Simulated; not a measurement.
# PbSe (Clausthalite, Fm-3m): energy less the reference against strain, fitted and tested on a withheld row

System: PbSe (Clausthalite, Fm-3m), 1 Se and 1 Pb in the cell. From the study “PbSe (Clausthalite, Fm-3m) under biaxial strain in the (001) plane”.

Method: DFT LDA, scalar-relativistic, plane waves, PAW; PAW set soft_1. Settings shared by all rows: cutoff 420 eV. Spin-orbit coupling is left out, which can matter for the heavy elements here. The PAW files were made for PBE; the program adapts parts of them to the functional of the run, but their partial waves stay those of PBE, an approximation that was not tested in this session. Only the zone centre was solved, so an instability at another wavevector cannot show here.

Stress is positive in compression; energies are extrapolated to zero smearing, and E0 is that at rest; imaginary frequencies occur in the series; the edges not held and the atoms are relaxed in each cell.

Computed values, one withheld:

| strain (%) | energy less the reference (meV/atom) |
| --- | --- |
| -4 | ? |
| -3 | 27.67 |
| -2 | 11.79 |
| -1 | 2.86 |
| 0 | 0.00 |
| 1 | 2.67 |
| 2 | 10.27 |
| 3 | 22.23 |
| 4 | 38.03 |

What energy less the reference should the row at strain = -4 % hold? Fit a suitable law to the other rows.

**Law.** Counted from rest, the energy starts with the square of the strain, and a cubic term holds the first anharmonic part. In symbols, E = c2 x² + c3 x³, x in %, with energy less the reference in meV/atom.

**Fit.** Least squares on 7 rows gives c2 = 2.7719 and c3 = -0.099187.

| strain (%) | computed | fit | computed − fit |
| --- | --- | --- | --- |
| -3 | 27.67 | 27.625 | 0.045 |
| -2 | 11.79 | 11.881 | -0.091 |
| -1 | 2.86 | 2.871 | -0.011 |
| 1 | 2.67 | 2.673 | -0.003 |
| 2 | 10.27 | 10.294 | -0.024 |
| 3 | 22.23 | 22.269 | -0.039 |
| 4 | 38.03 | 38.002 | 0.028 |

The cubic term is negative, so stretching costs less than compression of the same size.

**Prediction.** At strain = -4 % the law predicts 50.698 meV/atom. The computed value is 51.32 meV/atom, 0.622 above the prediction. The row lies beyond the fitted rows, so this is an extrapolation. The miss is 14 times the rms residual of the fit, 0.044.

So the prediction fails: the law follows the fitted rows but not this one.

Wall times in the study that this comes from, which may hold more runs than are used here (LDA, PbSe, 2 atoms, cutoff 420 eV), all on 4 threads of AMD EPYC (Zen 3), shared host:

| run | k-mesh | runs | wall time |
| --- | --- | --- | --- |
| cell relaxation | 10×10×10 | 1 | 9.1 s |
| cell relaxation | 12×12×12 | 9 | 11 to 26 s each |
| DFPT phonons | 12×12×12 | 9 | 33 to 90 s each |

[Hosts, paths, dates, database ids (printed as entryN), source tags and the programs' standing remarks are cut or masked in the printed files.]
